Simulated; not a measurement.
## Optical response of a layer of InGaSeS (model structure)

Wanted: the polarisability per area and the absorbance of a InGaSeS (model structure) sheet. The structure is a model built here, which may or may not match a known phase.

Program: an electronic-structure code. Level of theory: DFT, PBE, plane-wave PAW, default files, scalar-relativistic, independent-particle optical response without local fields. Results are calculated unless marked as measured.

Most raw output is cut from this account.

**1. Starting point**

The cell holds 4 atoms: 1 In, 1 Se, 1 Ga and 1 S. Cell: a = 3.870 Å, b = 3.870 Å, c = 33.588 Å, α = 90.0°, β = 90.0°, γ = 120.0°. The Ga of the upper face replaced by In in a single layer of Ga2SeS. Vacuum lies along c. The height across the vacuum is the one that the program set for its solve, not the one typed.

**2. Relaxation**

The structure was built or cut out here, so it is relaxed before any spectrum is computed.

This step: DFT, PBE, plane-wave PAW, default files, scalar-relativistic, relaxation.

The input, input.yaml:

```yaml
crystal:
  lattice:
    - [3.87024266, 0.0, 0.0]
    - [-1.93512133, 3.35172847, 0.0]
    - [0.0, 0.0, 20.71316188]
  atoms:
    - { symbol: In, position: [0.66666667, 0.33333333, 0.56640308] }
    - { symbol: Se, position: [0.0, 0.0, 0.38186133] }
    - { symbol: Ga, position: [0.66666667, 0.33333333, 0.44242972] }
    - { symbol: S, position: [0.0, 0.0, 0.61813867] }
  periodic: [true, true, false]
kpoints:
  mp_grid: { grid: [8, 8, 1] }
scf:
  occupations: { method: fermi_dirac, width: 0.05 }
hamiltonian:
  xc: pbe
  pseudopotentials: { kind: paw }
output:
  forces: true
  stress: true
relax:
  f_tol: 0.02
  max_steps: 50
  cell: {}
```

Command:

```
$ dft run input.yaml --threads 4 --pin off --max-ram 8192MiB --backend cpu --events-out ev --progress --plain --runs-dir out
```

It took 13 s on 4 threads of Intel Xeon Platinum 8488C (Sapphire Rapids), shared host; peak memory 0.83 GiB.

With the open boundary the program solves in a cell lengthened to 33.6 Å along the normal; volumes below are of that cell.

Relaxation path:

| step | energy less that of the first step (eV) | largest force component (eV/Å) | volume (Å³) |
| --- | --- | --- | --- |
| 1 | 0.0000 | 1.2284 | 435.70 |
| 2 | -0.0882 | 0.6547 | 437.50 |
| 3 | -0.1161 | 0.0355 | 435.63 |
| 4 | -0.1163 | 0.0066 | 435.12 |
| 5* | -0.1163 | 0.0065 | 435.12 |

Relaxation steps marked * repeat the geometry before them on a plane-wave basis chosen anew for their cell, so energy and pressure can jump there.

The run keeps the 6 symmetry operations that it works with, so distortions that break them were not tested.

| cell as run | before | after | change |
| --- | --- | --- | --- |
| a (Å) | 3.870 | 3.868 | -0.1 % |
| b (Å) | 3.870 | 3.868 | -0.1 % |

The atoms that moved most (Å, along periodic axes as changes of fractional coordinates times the final cell, across vacuum about the mean position):

| atom | dx | dy | dz | length |
| --- | --- | --- | --- | --- |
| S4 | 0.000 | 0.000 | 0.117 | 0.117 |
| Ga3 | 0.000 | 0.000 | -0.100 | 0.100 |
| In1 | 0.000 | 0.000 | -0.015 | 0.015 |

The relaxation ends with a largest force component of 0.0065 eV/Å.

**3. Ground state and bands**

First the ground state: is it a metal or has it a gap?

This step: DFT, PBE, plane-wave PAW, default files, scalar-relativistic, ground state.

The input, input.yaml:

```yaml
crystal:
  lattice:
    - [3.867651437, 0.0, 0.0]
    - [-1.9338257185, 3.3494843974, 0.0]
    - [0.0, 0.0, 33.588101584]
  atoms:
    - { symbol: In, position: [0.6666666667, 0.3333333333, 0.3488505019] }
    - { symbol: Se, position: [0.0, 0.0, 0.2354187809] }
    - { symbol: Ga, position: [0.6666666667, 0.3333333333, 0.269868678] }
    - { symbol: S, position: [0.0, 0.0, 0.3846721241] }
  periodic: [true, true, false]
kpoints:
  mp_grid: { grid: [8, 8, 1] }
  band_path:
    path:
      - [0.0, 0.0, 0.0]
      - [0.5, 0.0, 0.0]
      - [0.33333333, 0.33333333, 0.0]
      - [0.0, 0.0, 0.0]
    npoints: 20
scf:
  occupations: { method: fermi_dirac, width: 0.05 }
  n_extra_bands: 8
hamiltonian:
  xc: pbe
  pseudopotentials: { kind: paw }
output:
  forces: true
  stress: true
  populations: true
  write_bands: true
```

Elapsed: 9.7 s, on 4 threads; peak memory 1.1 GiB; 37 s of CPU time.

Numbers from this step:

| Property | Result |
| --- | --- |
| free energy | -15754.2176 eV |
| Fermi energy | -5.211 eV |
| gap by band count | 1.645 eV |
| electrons | 48 |
| symmetry operations | 6 |
| gap on the path | 1.638 eV |
| least direct gap on the path | 1.729 eV |

There is a gap, 1.64 eV on the path, so no carriers' term is needed. The cell is left with forces up to 0.01 eV/Å after its relaxation.

The electronic bands at the labelled points (eV, zero at the Fermi level; v1 is the highest filled band, c1 the lowest empty one):

| point | v4 | v3 | v2 | v1 | c1 | c2 | c3 | c4 |
| --- | --- | --- | --- | --- | --- | --- | --- | --- |
| Γ | -1.64 | -1.50 | -1.50 | -0.97 | 0.76 | 2.11 | 4.05 | 4.05 |
| halfway | -2.82 | -2.23 | -2.08 | -0.98 | 1.71 | 2.36 | 4.05 | 4.28 |
| M | -2.73 | -2.54 | -2.52 | -1.91 | 1.32 | 1.64 | 3.45 | 3.87 |
| halfway | -3.38 | -3.01 | -2.37 | -1.92 | 1.93 | 2.08 | 3.72 | 4.19 |
| K | -3.98 | -2.79 | -2.28 | -2.08 | 1.81 | 2.41 | 3.55 | 4.50 |
| halfway | -2.82 | -2.73 | -2.54 | -1.03 | 2.15 | 2.77 | 3.60 | 4.41 |
| Γ | -1.64 | -1.50 | -1.50 | -0.97 | 0.76 | 2.11 | 4.05 | 4.05 |

**4. Spectrum**

The spectrum is a sum over vertical transitions between filled and empty bands at the fixed density, so many empty bands are needed.

This step: DFT, PBE, plane-wave PAW, default files, scalar-relativistic, independent-particle optical response without local fields.

input.yaml, the sections that differ from step 3:

```yaml
kpoints:
  mp_grid: { grid: [8, 8, 1] }
scf:
  occupations: { method: fixed }
output:
  optics:
    e_range: [0, 15]
    de: 0.05
    sigma: 0.05
    nscf_kmesh: { grid: [15, 15, 1] }
    bands: { spectra_wanted_up_to: 15 }
# crystal, hamiltonian: as in step 3
```

Elapsed: 73 s, on 4 threads; peak memory 1.7 GiB.

Numbers from this step:

```
static polarisability along x                         : 4.651 Å
onset (0.5 % absorbance, or the direct gap if higher) : 2.224 eV
strongest absorbance peak                             : 4.653 eV
peak absorbance                                       : 29.53 %
least direct gap on the mesh                          : 1.729 eV
bands summed                                          : 96
spectra valid up to                                   : 21.44 eV
program's estimate of the k-sum error in Im epsilon   : 0.05 %
electrons in the f-sum                                : 20.58
```

The absorbance of the free sheet, E ∥ x or y has structure finer than the step of the table below, so its rows give means over 0.25 eV, whole bins alone (the curve runs from 0 to 15 eV). Peaks (eV: height): 3.850: 23.9, 4.650: 29.5, 6.400: 20.3, 6.650: 19.7.

Table of absorbance of the free sheet, E ∥ x or y by photon energy; means over each step:

photon energy (eV), absorbance of the free sheet, E ∥ x or y (%) and a bar:
```
     1.50        0.0 
     1.75        0.0 
     2.00        0.0 
     2.25        1.2 #
     2.50        2.8 ###
     2.75        4.8 ######
     3.00        4.8 ######
     3.25        5.7 #######
     3.50        8.4 ##########
     3.75       16.7 #####################
     4.00       20.7 ##########################
     4.25       19.5 ########################
     4.50       23.5 #############################
     4.75       24.1 ##############################
     5.00       17.4 ######################
     5.25       16.3 ####################
     5.50       16.6 #####################
     5.75       12.8 ################
     6.00       13.5 #################
     6.25       16.3 ####################
     6.50       18.3 #######################
     6.75       18.3 #######################
     7.00       15.1 ###################
     7.25       14.0 #################
     7.50       11.7 ###############
     7.75        9.8 ############
     8.00        9.5 ############
     8.25        8.8 ###########
     8.50        7.6 #########
     8.75        7.0 #########
     9.00        6.6 ########
     9.25        6.6 ########
     9.50        8.3 ##########
     9.75        6.7 ########
    10.00        7.8 ##########
    10.25        6.6 ########
    10.50        5.6 #######
    10.75        4.9 ######
    11.00        4.7 ######
    11.25        4.7 ######
    11.50        4.3 #####
    11.75        3.8 #####
    12.00        3.7 #####
    12.25        3.1 ####
    12.50        2.7 ###
    12.75        2.7 ###
    13.00        2.6 ###
    13.25        2.6 ###
    13.50        2.6 ###
    13.75        2.7 ###
    14.00        2.9 ####
    14.25        3.1 ####
    14.50        3.3 ####
    14.75        2.6 ###
```

The Im polarisability per area, E ∥ x or y has structure finer than the step of the table below, so its rows give means over 0.5 eV, whole bins alone (the curve runs from 0 to 15 eV). Peaks (eV: height): 3.85: 13.3, 4.65: 14.8, 6.40: 6.37.

The Im polarisability per area, E ∥ x or y by photon energy; means over each step:

| photon energy (eV) | Im polarisability per area, E ∥ x or y (Å) |
| --- | --- |
| 1.5 | 5.0e-4 |
| 2.0 | 0.0481 |
| 2.5 | 1.97 |
| 3.0 | 2.70 |
| 3.5 | 4.36 |
| 4.0 | 10.5 |
| 4.5 | 11.1 |
| 5.0 | 7.01 |
| 5.5 | 5.52 |
| 6.0 | 4.13 |
| 6.5 | 5.42 |
| 7.0 | 4.27 |
| 7.5 | 2.82 |
| 8.0 | 2.01 |
| 8.5 | 1.53 |
| 9.0 | 1.28 |
| 9.5 | 1.34 |
| 10.0 | 1.25 |
| 10.5 | 0.902 |
| 11.0 | 0.704 |
| 11.5 | 0.622 |
| 12.0 | 0.482 |
| 12.5 | 0.357 |
| 13.0 | 0.330 |
| 13.5 | 0.320 |
| 14.0 | 0.326 |
| 14.5 | 0.345 |

Table of Re polarisability per area, E ∥ x or y by photon energy:

| photon energy (eV) | Re polarisability per area, E ∥ x or y (Å) |
| --- | --- |
| 0.0 | 4.65 |
| 0.5 | 4.71 |
| 1.0 | 4.92 |
| 1.5 | 5.35 |
| 2.0 | 6.27 |
| 2.5 | 7.11 |
| 3.0 | 6.89 |
| 3.5 | 8.69 |
| 4.0 | 4.62 |
| 4.5 | 2.97 |
| 5.0 | -2.62 |
| 5.5 | -1.04 |
| 6.0 | -0.182 |
| 6.5 | -2.29 |
| 7.0 | -2.72 |
| 7.5 | -2.92 |
| 8.0 | -2.16 |
| 8.5 | -2.42 |
| 9.0 | -1.81 |
| 9.5 | -1.31 |
| 10.0 | -1.65 |
| 10.5 | -1.61 |
| 11.0 | -1.34 |
| 11.5 | -1.24 |
| 12.0 | -1.13 |
| 12.5 | -0.980 |
| 13.0 | -0.870 |
| 13.5 | -0.710 |
| 14.0 | -0.643 |
| 14.5 | -0.709 |
| 15.0 | -0.638 |

**5. Static response with local fields**

Perturbation theory gives the static response with local fields and the functional's kernel, and it needs no empty bands.

This step: DFT, PBE, plane-wave PAW, default files, scalar-relativistic, static field response by perturbation theory with local fields.

Edit input.yaml of step 4 so:

```diff
@@ -18,8 +18,2 @@
   pseudopotentials: { kind: paw }
-output:
-  optics:
-    e_range: [0, 15]
-    de: 0.05
-    sigma: 0.05
-    nscf_kmesh: { grid: [15, 15, 1] }
-    bands: { spectra_wanted_up_to: 15 }
+dielectric: {}
```

Elapsed: 60 s, on 4 threads; peak memory 2 GiB; 3.7 min of CPU time.

Read-outs, printed or worked out from the files:

- static polarisability along x: 4.265 Å

Polarisability per area with local fields (Å):

```
4.27 0.00 0.00
0.00 4.27 0.00
0.00 0.00 0.54
```

Diagonal elements. Born, by row:

| atom | Z*xx (e) | Z*yy (e) | Z*zz (e) |
| --- | --- | --- | --- |
| In1 | 2.466 | 2.466 | 0.211 |
| Se2 | -2.348 | -2.348 | -0.154 |
| Ga3 | 2.297 | 2.297 | 0.148 |
| S4 | -2.415 | -2.415 | -0.205 |

The principal values of the polarisability per area with local fields are 0.54, 4.27 and 4.27 Å.

**6. What came out**

| Quantity | Value |
| --- | --- |
| gap on the path | 1.64 eV |
| least direct gap on the path | 1.73 eV |
| static polarisability along x | 4.65 Å |
| onset (0.5 % absorbance, or the direct gap if higher) | 2.22 eV |
| strongest absorbance peak | 4.65 eV |
| peak absorbance | 29.5 % |
| static polarisability along x (static response with local fields) | 4.27 Å |

What this shows: At this level (PBE, independent particles) the InGaSeS sheet has a static in-plane polarisability of 4.65 Å (4.27 Å with local fields) and absorbs 0.9 % of green light at normal incidence. The gap is indirect (1.64 eV), so absorption without phonons can begin only at the direct gap of 1.73 eV. The absorbance passes 0.5 % only at 2.22 eV, 0.49 eV above the least direct gap: the lowest transitions are weak or forbidden for this polarisation, or few states take part. In the base run the highest peak of the absorbance is 29.5 % of normally incident light, at 4.65 eV (E ∥ x, up to 15 eV). With local fields and the functional's kernel the static response is 4.27 against 4.65 for independent particles (-8 %). In the base spectrum excitons and phonon-assisted transitions are missing, and so are local fields; PBE gaps are as a rule too small, which pulls the onset down and the polarisability up. In the base run ε includes the program's bounded estimate of what the bands above those summed add. Spin-orbit coupling is left out although heavy atoms are present. In the base run the cell is 33.6 Å high, and the in-plane polarisability is (ε − 1) times that height over 4π; a run in another cell uses its own height. Besides steps told in other documents, this task had 2 steps that ran out of time; those not told in a step above aren't shown.

[Logs are printed without paths, hosts, clocks, repeated set-up lines and the standing remarks that a program may print on its own settings, such as how far it seeks lower states.]

[Hosts, paths, dates, database ids (printed as entryN), source tags and the programs' standing remarks are cut or masked in the printed files.]
